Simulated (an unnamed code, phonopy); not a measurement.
Records of electronic-structure calculations.

**Grüneisen parameters and expansion of BeTe (F-43m)**

Symmetry: F-43m, No. 216, cubic system. The conventional cell has a = 5.555 Å, b = 5.555 Å, c = 5.555 Å, α = 90.00°, β = 90.00°, γ = 90.00°. Nearest to Be lie 4 Te at 2.41 Å. Nearest to Te lie 4 Be at 2.41 Å. Farther neighbours and most contacts between anions are not listed.

```xyz
2
Lattice="0.0000 2.7773 2.7773 2.7773 0.0000 2.7773 2.7773 2.7773 0.0000" Properties=species:S:1:pos:R:3 pbc="T T T"
Be    0.0000    0.0000    0.0000
Te    1.3887    1.3887    1.3887
```

* method: DFT LDA, scalar-relativistic, plane waves, PAW
* program: the unnamed code and phonopy 4.10.0
* settings of one run: cutoff 420 eV, 8×8×8 k-mesh, fixed occupations, 4×4×4 q-mesh
* cost: 14 runs, 8.2 min in all on 4 threads of Arm Neoverse V1, shared host (the runs of this entry)
* notes: The database entry behind the starting cell differs from later determinations by our own check (an axis about 1.5 % short against later determinations). In doubt: the program warns that the response may not be converged on this k-mesh (unnamed code), which bears on the force constants and all frequencies. The program’s warnings: field response mesh resolution and phonon interpolation lacks quadrupole term. The log warns that the k-mesh is coarse for the response calculation and asks for a check on a denser one.
* volume expansion coefficient at 300 K: 22.63 1e-6/K
* isothermal bulk modulus at 300 K: 61.13 GPa
* C_P at 300 K: 20.62 J/mol-atom/K
* Grüneisen parameter at 300 K: 0.881
* mean mode Grüneisen parameter at 300 K: 0.865

Near room temperature BeTe expands by 22.6 × 10⁻⁶/K in volume by LDA, with C_P = 20.6 J/(mol K) per mole of atoms and B_T = 61.1 GPa. C_P at room temperature is 83 % of the classical 3R an atom, so the stiffest modes are still partly frozen out.

[Logs are printed without paths, hosts, clocks, repeated set-up lines and the standing remarks that a program may print on its own settings, such as how far it seeks lower states.]

[Hosts, paths, dates, database ids (printed as entryN), source tags and the programs' standing remarks are cut or masked in the printed files.]

[A step with changed settings may run another functional than the one named; its input shows which.]
